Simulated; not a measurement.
# Quasiparticle gap of Te2Mo (layers cut from the bulk crystal), part 2 of 2

How far does one-shot GW move the PBEsol gap of Te2Mo (layers cut from the bulk crystal)?

PBEsol, then G0W0 on it, plane waves, PAW. Known limits of the many-body steps: finite bands, screening cutoff and k mesh; no spin-orbit coupling in G0W0; screening cutoff under 40 eV in some runs.

So far. Step 2 (Relaxation): The program's warnings for this run: band table not solved further. Step 3 (The PBEsol band structure): Over mesh and path the gap is 0.648 eV, from k = Γ to k = (0.200, 0.200, 0.000). The least direct gap found is 1.260 eV, at k = (0.333, 0.333, 0.000). On the 6×6×1 mesh alone the same run gives 0.754 eV, so that mesh misses an edge of PBEsol: 0.754 − 0.648 = +0.106 eV. The program's warnings for this run: xc potential rough in thin density.

In doubt: masses and optical values from hybrid runs of this build are listed as unsure (in some of the runs), which bears on the screening that GW takes from such a start.

**4. One-shot GW**

G0W0 replaces the xc potential by a self-energy built once from the orbitals of the start. Levels are corrected in the window of bands that the input names, at points of the mesh.

This step: G0W0 on PBEsol, plane waves, PAW; PAW set soft_1.

File input.yaml:

```yaml
crystal:
  lattice:
    - [3.4390311384, 0.0, 0.0]
    - [-1.7195155692, 2.9782883303, 0.0]
    - [0.0, 0.0, 43.8]
  atoms:
    - { symbol: Te, position: [0.3333333333, 0.6666666667, 0.3824154895] }
    - { symbol: Mo, position: [0.6666666667, 0.3333333333, 0.4238373024] }
    - { symbol: Te, position: [0.3333333333, 0.6666666667, 0.4653428773] }
    - { symbol: Te, position: [0.6666666667, 0.3333333333, 0.5346571227] }
    - { symbol: Mo, position: [0.3333333333, 0.6666666667, 0.5761626976] }
    - { symbol: Te, position: [0.6666666667, 0.3333333333, 0.6175845105] }
  periodic: [true, true, false]
kpoints:
  mp_grid: { grid: [6, 6, 1] }
hamiltonian:
  xc: pbesol
  pseudopotentials: { kind: paw, paw: { folder: soft_1 }, xc_functional: pbe }
scf:
  occupations: { method: fixed }
  convergence: { dr2_threshold: 1.0e-10 }
gw:
  n_empty_bands: 596
  ecut_chi: 70.0
  qp_bands: [v2, c2]
  qp_kpoints: band_edges
  screening: { model: contour_deformation }
```

On the command line:

```bash
> dft run input.yaml --threads 2 --pin off --max-ram 73728MiB --backend cuda --events-out ev --progress --plain --runs-dir out --devices 1 --max-vram 13GiB
```

Numbers of over 12 decimals in the logs are rounded to 6 here.

What it wrote:

```text
GPUs: using 1 of 1 available (devices: 1).
[...]
GPU FFT provider: cuFFT
GPU libraries: cuBLAS 13.8.2, cuFFT 12.4.0, cuSOLVER 12.3.4
Crystal: 6 atoms, lattice volume = 448.618 Å³
Basis set: ecut = 420 eV, 8715 PW (Γ)
Bands: 56, of which v1, the nominal top of the filled ones, is band 46 counted from 1 (45 counted from 0)
Symmetry: 12 space group operations
[...]
k-points: 7 of 36
[...]
GPU buffer pool allocated for 172800 grid points (all kernels)
[...]
SCF iter   1: F=—  HF=-37404.363949 eV  |F-HF|=—  |Δ(HF+E_count)|=         —  Δρ=2.78e-2  dr2=4.62e0  ethr=3.10e-3  ⟨swp⟩=7.0  Hψ=1720  notcnv=0  defer=50
[...]
SCF iter  14: F=-37402.979187 eV  HF=-37402.979187 eV  |F-HF|=5.75e-10  |Δ(HF+E_count)|=  2.76e-10  Δρ=6.81e-8  dr2=6.60e-11  ethr=1.00e-12  ⟨swp⟩=24.4  Hψ=2497  notcnv=0
SCF 1 converged in 14 iterations: F = -37402.979187 eV  dr2 = 6.60e-11
[...]
the band table was solved once the SCF had ended and its energy, with any forces and stress, was formed, with the checks that follow a solve (2165 applications of the Hamiltonian). They found nothing against the state; the energy, forces and stress were not computed again (output.eigenvalues in the input reference)
[...]
G₀W₀ screening: q 1/7
[... further progress lines ...]
SCF converged after 14 iterations
Free energy (F): -37402.979187 eV
[...]
Internal energy: -37402.979187 eV  (E = F + TS)
E sigma→0 (E₀):  -37402.979187 eV
Fermi energy:    -4.584374 eV
[...]
--- Band table (eV; the first three rows and the last of 7) ---
  k-point 0: bands = [... 42 lower, -5.6633, -5.6307, -5.6307, -4.5844, -1.6001 (-1.6001°), -1.6001 (-1.6001°), -1.4179 (-1.4179°), -1.4179 (-1.4179°), ... 6 higher]
  k-point 1: bands = [... 42 lower, -5.9240, -5.6842, -5.6573, -5.0452, -2.7769, -2.6587, -2.4677, -2.3251, ... 6 higher]
  k-point 2: bands = [... 42 lower, -6.0454, -5.8758, -5.4423, -5.3023, -3.4840, -3.1607, -3.0699, -2.8454, ... 6 higher]
  k-point 6: bands = [... 42 lower, -6.7024, -6.7024, -5.0389, -4.8096, -3.5500, -3.5500, -3.5193, -2.7919, ... 6 higher]
  ° read free of the cell's end (the report's vacuum.weakly_bound_levels)
--- G₀W₀: contour deformation, 7 samples at zero and on the imaginary axis and 1 off it, 36 q-points, 596 empty bands' worth ---
  eigenvalues of the whole cell's RPA ε∞ on this k-mesh (on a slab, of 1 + 4πα/V) = 1.2817, 7.0039, 7.0039; static W/v taken at q = 0 is 0.289884
  bands read: the sum over 642 bands ends inside a degenerate multiplet in 1 slot, whose members it reads at an even weight; the widest, k=6: bands 642 to 643 (counted from 1) at 1/2 each
  gw.qp_kpoints: band_edges: 7 of 7 stored k-points solved, in 1 pass; an edge of the gap read off the rows below is read off those points alone
    ik  band        ε_KS         Σx   Σc(E_QP)       V_xc       Z   E_QP_lin       E_QP  E_QP is
     0    45     -5.6307   -19.9497     0.9747   -19.2488  0.7178    -5.3588    -5.3570  root
     0    46     -4.5844   -18.0247     0.4551   -17.7180  0.7339    -4.4364    -4.4360  root
     0    47     -1.6001   -12.6961    -3.8720   -17.0485  0.7186    -1.1115    -1.1199  root
     0    48     -1.6001   -12.6961    -3.8720   -17.0485  0.7186    -1.1115    -1.1199  root
     1    45     -5.6573   -17.6794     1.1204   -16.6144  0.7153    -5.6020    -5.6019  root
     1    46     -5.0452   -17.5014     0.7976   -16.7702  0.7368    -4.9789    -4.9787  root
     1    47     -2.7769   -12.7942    -3.7532   -17.0344  0.7183    -2.2793    -2.2899  root
     1    48     -2.6587   -12.8326    -3.7954   -17.1378  0.7163    -2.1379    -2.1489  root
     2    45     -5.4423   -18.0070     1.1531   -16.9165  0.7229    -5.3798    -5.3797  root
     2    46     -5.3023   -18.2888     1.0182   -17.3817  0.7226    -5.1915    -5.1912  root
     2    47     -3.4840   -13.9815    -3.7900   -18.3464  0.7147    -2.8971    -2.9091  root
     2    48     -3.1607   -13.7395    -3.9436   -18.2546  0.7103    -2.5750    -2.5892  root
     3    45     -5.1416   -16.5674     1.0584   -15.4391  0.7425    -5.2116    -5.2114  root
     3    46     -4.8564   -16.8676     0.9115   -15.9421  0.7448    -4.8704    -4.8704  root
     3    47     -3.2510   -16.2791    -4.0120   -21.0071  0.6944    -2.5116    -2.5350  root
     3    48     -3.2045   -16.0397    -4.0455   -20.7882  0.6952    -2.4783    -2.5015  root
     4    45     -5.4817   -18.8634     1.0840   -17.9549  0.7064    -5.3070    -5.3061  root
     4    46     -5.3300   -19.0377     0.9883   -18.2482  0.7106    -5.1324    -5.1312  root
     4    47     -3.8299   -13.2914    -3.2847   -17.0695  0.7294    -3.3295    -3.3365  root
     4    48     -3.3542   -13.2666    -3.5798   -17.3854  0.7225    -2.8050    -2.8151  root
     5    45     -5.2685   -17.5814     0.7574   -16.9542  0.7143    -5.1388    -5.1383  root
     5    46     -5.0821   -17.9171     0.6666   -17.4176  0.7167    -4.9157    -4.9150  root
     5    47     -3.5448   -14.3484    -3.6349   -18.5588  0.7153    -2.9578    -2.9692  root
     5    48     -3.1345   -14.7911    -3.9588   -19.3613  0.7020    -2.5070    -2.5232  root
     6    45     -5.0389   -17.7370     0.4808   -17.4480  0.7106    -4.8480    -4.8471  root
     6    46     -4.8096   -18.2285     0.3238   -18.1615  0.7106    -4.5541    -4.5528  root
     6    47     -3.5500   -15.3228    -3.8789   -19.8561  0.7042    -2.8794    -2.8956  root
     6    48     -3.5500   -15.3228    -3.8789   -19.8561  0.7042    -2.8794    -2.8956  root
```

It took 47 s on 1 × NVIDIA H100 80GB HBM3 (shared by 6 runs) with 2 threads of AMD EPYC 7R13 (Zen 3), shared host; peak memory 2.4 GiB; 65 s of CPU time.

Numbers from this step:

```
bands summed                                    : 642
plane waves in the screening matrix             : 629
q-points in the mesh                            : 36
G0W0 gap over the corrected points              : 1.100 eV
k of the valence top                            : 0, 0, 0
k of the conduction bottom                      : 0.1667, 0.1667, 0
starting gap on the mesh                        : 0.7545 eV
Z at the valence top                            : 0.7339
Z at the conduction bottom                      : 0.7294
least direct G0W0 gap over the corrected points : 1.657 eV
```

Over all 7 irreducible mesh points the G0W0 gap is 1.100 eV, from k = Γ to k = (0.167, 0.167, 0.000). The PBEsol gap of this run on the mesh is 0.754 eV. The two states that bound the G0W0 gap lie that far apart at the start, so the correction of the gap is 1.100 − 0.754 = +0.346 eV.

Labels follow the order of the start: v1 is the top filled band, c1 the lowest empty one; levels that stay degenerate share a row, the window can cut a multiplet, doubted levels are not marked in this list, bands outside the window were not corrected, and the list may be a part of the corrected levels. Levels before and after the correction, in eV, zero at the valence-band top of each column:

```tsv
	conduction bottom	valence top
Kohn-Sham	0.75	0.00
G0W0	1.10	0.00
```

```tsv
	level	occupation	energy (eV)
Kohn-Sham	Γ v2	2	-1.046
Kohn-Sham	Γ v1	2	0.000
Kohn-Sham	Γ c1-c2	0	2.984
Kohn-Sham	(0.167 0.167 0) v2	2	-0.897
Kohn-Sham	(0.167 0.167 0) v1	2	-0.746
Kohn-Sham	(0.167 0.167 0) c1	0	0.754
Kohn-Sham	(0.167 0.167 0) c2	0	1.230
G0W0	Γ v2	2	-0.921
G0W0	Γ v1	2	0.000
G0W0	Γ c1-c2	0	3.316
G0W0	(0.167 0.167 0) v2	2	-0.870
G0W0	(0.167 0.167 0) v1	2	-0.695
G0W0	(0.167 0.167 0) c1	0	1.100
G0W0	(0.167 0.167 0) c2	0	1.621
```

The parts of the quasiparticle energy for the two states that bound the G0W0 gap, in eV on the run's own scale (QP = start + Σx + Σc − Vxc, with Σc at the quasiparticle energy):

```tsv
edge	k	band	start	Σx	Σc	Vxc	Z	QP
valence top	Γ	46	−4.584	−18.025	0.455	−17.718	0.734	−4.436
conduction bottom	(0.167, 0.167, 0.000)	47	−3.830	−13.291	−3.285	−17.070	0.729	−3.337
```

**5. Spin-orbit coupling in PBEsol**

This run has two-component orbitals with spin-orbit coupling.

This step: DFT, PBEsol with spin-orbit coupling, plane waves, PAW; PAW set soft_1.

input.yaml, as its differences from that of step 4:

```diff
@@ -15,13 +15,21 @@
   mp_grid: { grid: [6, 6, 1] }
+  band_path:
+    path:
+      - [0.0, 0.0, 0.0]
+      - [0.5, 0.0, 0.0]
+      - [0.3333333333, 0.3333333333, 0.0]
+      - [0.2, 0.2, 0.0]
+    npoints: 1
 hamiltonian:
   xc: pbesol
-  pseudopotentials: { kind: paw, paw: { folder: soft_1 }, xc_functional: pbe }
+  pseudopotentials: { kind: paw_fr, paw: { folder: soft_1 }, xc_functional: pbe }
 scf:
-  occupations: { method: fixed }
-  convergence: { dr2_threshold: 1.0e-10 }
-gw:
-  n_empty_bands: 596
-  ecut_chi: 70.0
-  qp_bands: [v2, c2]
-  qp_kpoints: band_edges
-  screening: { model: contour_deformation }
+  occupations: { method: fermi_dirac, width: 0.02 }
+  n_extra_bands: 12
+magnetization:
+  noncollinear: true
+  spin_orbit: true
+output:
+  eigenvalues: true
+  forces: true
+  stress: true
```

What it wrote:

```text
[...]
GPUs: using 1 of 1 available (devices: 1).
[...]
non-collinear run that drives no moment, with spin-orbit: no starting moment large enough to seed its density (crystal.atoms[].spin), no starting occupations that ask for one, no magnetisation constraint and no magnetic field, so the semilocal B_xc is pinned to zero
[...]
GPU FFT provider: cuFFT
GPU libraries: cuBLAS 13.8.2, cuFFT 12.4.0, cuSOLVER 12.3.4
Crystal: 6 atoms, lattice volume = 448.618 Å³
Basis set: ecut = 420 eV, 8715 PW (Γ), exchange–correlation on 48×48×600 points (8 copies of the dense FFT grid, shifted against one another)
Bands: 104, of which v1, the nominal top of the filled ones, is band 92 counted from 1 (91 counted from 0)
Symmetry: 12 space group operations + 12 with time reversal
[...]
k-points: 7 of 36
Projection manifold: j_resolved (fully-relativistic pseudo-atomic orbitals)
[...]
GPU buffer pool allocated for 172800 grid points (all kernels)
[...]
SCF iter   1: F=—  HF=-37417.261780 eV  |F-HF|=—  |Δ(HF+E_count)|=         —  Δρ=2.80e-2  dr2=4.67e0  dr2_m=0.00e0 (ungated)  ethr=3.10e-3  |M|=0.00e0 ∫|m|=0.00e0 μB  |m|>n=0.0e0 m-floor=0.0e0 τ_xc=0.0e0  β_m=0.30  ⟨swp⟩=11.9  Hψ=2497  notcnv=0
[...]
spin=Noncollinear: Resta preconditioning applied to the charge; magnetization (m_x, m_y, m_z) channels mix plain (no charge-response kernel on spin).
[...]
site 1: m = (+0.0000, +0.0000, +0.0000) μB, |m| = 0.0000 μB  (R = 1.11 Å)
  site 2: m = (+0.0000, +0.0000, +0.0000) μB, |m| = 0.0000 μB  (R = 1.11 Å)
  site 3: m = (+0.0000, +0.0000, +0.0000) μB, |m| = 0.0000 μB  (R = 1.11 Å)
  site 4: m = (+0.0000, +0.0000, +0.0000) μB, |m| = 0.0000 μB  (R = 1.11 Å)
  site 5: m = (+0.0000, +0.0000, +0.0000) μB, |m| = 0.0000 μB  (R = 1.11 Å)
Free energy (F): -37415.863011 eV
[...]
Internal energy: -37415.863011 eV  (E = F + TS)
E sigma→0 (E₀):  -37415.863011 eV
Fermi energy:    -4.206939 eV
[...]
--- Forces (eV/Å), atoms counted from 1 ---
  atom   1  Te    -0.00000000     0.00000000    -0.12983346
  atom   2  Mo    -0.00000000    -0.00000000    -0.08566947
  atom   3  Te     0.00000000     0.00000000    -0.02797079
  atom   4  Te    -0.00000000    -0.00000000     0.02797079
  atom   5  Mo     0.00000000     0.00000000     0.08566947
  atom   6  Te     0.00000000    -0.00000000     0.12983346
  max |Σ_I F_I| component: 3.01e-17 eV/Å
--- 2D stress c σ (N/m, compression-positive) ---
        4.593790       0.000000       0.000000
        0.000000       4.593790       0.000000
        0.000000       0.000000       0.000000
  P = ½ c Tr σ = 4.5938 N/m
--- Band table (eV; the first three rows and the last of 7) ---
  k-point 0: bands = [... 88 lower, -5.5009, -5.5009, -4.5704, -4.5704, -1.9329 (-1.9329°), -1.9329 (-1.9329°), -1.7687 (-1.7687°), -1.7687 (-1.7687°), ... 8 higher]
  k-point 1: bands = [... 88 lower, -5.5482, -5.5482, -5.0182, -5.0182, -2.7995, -2.7995, -2.6898, -2.6898, ... 8 higher]
  k-point 2: bands = [... 88 lower, -5.3938, -5.3938, -5.2659, -5.2659, -3.4617, -3.4617, -3.1606, -3.1606, ... 8 higher]
  k-point 6: bands = [... 88 lower, -5.0575, -5.0575, -4.7497, -4.7497, -3.5595, -3.5595, -3.5576, -3.5576, ... 8 higher]
  ° read free of the cell's end (the report's vacuum.weakly_bound_levels)
[key lines of the parts left out:]
SCF converged after 12 iterations
Magnetization: |M| = 0.0000 μB,  M = (+0.0000, +0.0000, +0.0000) μB
```

Run time: 7.8 s. Hardware: 1 × NVIDIA H100 80GB HBM3 (shared by 6 runs) with 2 threads; peak memory 1.2 GiB.

Numbers from this step:

- gap: 0.6569 eV
- valence top at: Γ
- conduction bottom at: k = (0.200, 0.200, 0.000)
- least direct gap: 1.190 eV
- cell height: 43.8 Å
- thickness between outer atoms: 10.30 Å
- ionisation potential (top face): 4.570 eV
- electron affinity (top face): 3.913 eV

Over mesh and listed points the gap is 0.657 eV, from k = Γ to k = (0.200, 0.200, 0.000). The least direct gap found is 1.190 eV, at k = (0.333, 0.333, 0.000). On the 6×6×1 mesh alone the same run gives 0.763 eV, so that mesh misses an edge of PBEsol+SOC: 0.763 − 0.657 = +0.106 eV. PBEsol+SOC against PBEsol: 0.657 − 0.648 = +0.009 eV, with the same mesh, set of files (read in its fully relativistic form for the spin-orbit run) and cutoff, and both edges at the same k points. The spin-orbit run sees mesh and listed points alone, so its gap is an upper bound: the coupling can move an edge off these points, and the change over the zone, its sign included where it is small, is not known.

**6. The runs together**

Each gap is the least one over the points named; times are wall times on shared hosts, not benchmarks. A G0W0 time includes the run's own self-consistent start. Runs with listed points see these and the mesh alone, so an edge that moves elsewhere is missed. Rows marked * are further runs, not shown as steps, whose inputs differ from the G0W0 step on the same start in the columns given; solver thresholds can differ too.

```tsv
level	mesh	files, cutoff	bands summed, screening	points	gap (eV)	valence top	conduction bottom	least direct gap (eV)	time
PBEsol	6×6×1	soft_1 PAW, 420 eV	-	mesh and path	0.648	Γ	(0.200, 0.200, 0.000)	1.260	8.2 s
PBEsol+SOC	6×6×1	soft_1 PAW, 420 eV	-	mesh and listed points	0.657	Γ	(0.200, 0.200, 0.000)	1.190	7.8 s
G0W0@PBEsol*	6×6×1	soft_1 PAW, 420 eV	284, 38 eV	all 7 irreducible mesh points	1.029	Γ	(0.167, 0.167, 0.000)	1.660	21 s
G0W0@PBEsol	6×6×1	soft_1 PAW, 420 eV	642, 70 eV	all 7 irreducible mesh points	1.100	Γ	(0.167, 0.167, 0.000)	1.657	47 s
```

**7. Outcome**

```yaml
pbesol_gap_over_mesh_and_path: 0.648 eV, from k = Γ to k = (0.200, 0.200, 0.000)
g0w0_pbesol_gap_over_all_7_irreducible_mesh_points: 1.100 eV, from k = Γ to k = (0.167, 0.167, 0.000)
pbesol_soc_gap_over_mesh_and_listed_points: 0.657 eV
gw_settings: 6×6×1 mesh, 596 empty bands, screening to 70 eV, PAW set soft_1 files
known_limits: finite bands, screening cutoff and k mesh; no spin-orbit coupling in G0W0; screening cutoff under 40 eV in some runs
```

In words: Over all 7 irreducible mesh points the G0W0 gap is 1.100 eV, from k = Γ to k = (0.167, 0.167, 0.000). The PBEsol gap of this run on the mesh is 0.754 eV. The two states that bound the G0W0 gap lie that far apart at the start, so the correction of the gap is 1.100 − 0.754 = +0.346 eV. The valence state moves by −4.436 − (−4.584) = +0.148 eV and the conduction state by −3.337 − (−3.830) = +0.493 eV, on the run's own scale; with 284 bands the edge states move by +0.527 and +0.802 eV, so the split between the edges depends on the bands and cutoff. Over mesh and path, PBEsol puts the conduction bottom at k = (0.200, 0.200, 0.000), where no G0W0 correction was computed. The G0W0 gap over the whole zone is therefore not known from this run; at its settings it can only be equal to or under the 1.100 eV found, and no correction is carried over from another point. For the start itself the gap is 0.648 eV over mesh and path and 0.754 eV on the mesh of the G0W0 run. From 284 bands and 38 eV to 642 bands and 70 eV the gap moves by 1.100 − 1.029 = +0.071 eV; bands and screening cutoff rise together, so their parts are not told apart. Two runs can't test a law of convergence, so the limit is not known. G0W0 on other starts in this series, not shown as steps and not all at these settings: 1.226 eV on HSE06 (6×6×1, soft_1 PAW, 323 bands, 42 eV). PBEsol+SOC against PBEsol: 0.657 − 0.648 = +0.009 eV, with the same mesh, set of files (read in its fully relativistic form for the spin-orbit run) and cutoff, and both edges at the same k points. The spin-orbit run sees mesh and listed points alone, so its gap is an upper bound: the coupling can move an edge off these points, and the change over the zone, its sign included where it is small, is not known. What spin-orbit coupling does to the G0W0 levels was not computed, so no sum with the G0W0 gap is formed. The G0W0 runs are scalar-relativistic. No pair of G0W0 runs that differ in the mesh alone is shown (6×6×1 is a supercell whose nearest images lie 21 Å apart), so the error from the mesh is not known here. G0W0 is shown with one set of atomic data (soft_1 PAW), so the error from the files is not known here. A screening cutoff under 40 eV is crude: G0W0@PBEsol with 284 bands at 38 eV.

[Paths, hosts, dates, memory and timing lines, banners, echoed tables and standing remarks are left out of the program output.]

[Logs are printed without paths, hosts, clocks, repeated set-up lines and the standing remarks that a program may print on its own settings, such as how far it seeks lower states.]

[Runs of the session that timed out or met a known fault of the program may be left out.]

[Cells called generated may have been cut or substituted from an entry of the Crystallography Open Database or the Materials Project.]

[Hosts, paths, dates, database ids (printed as entryN), source tags and the programs' standing remarks are cut or masked in the printed files.]
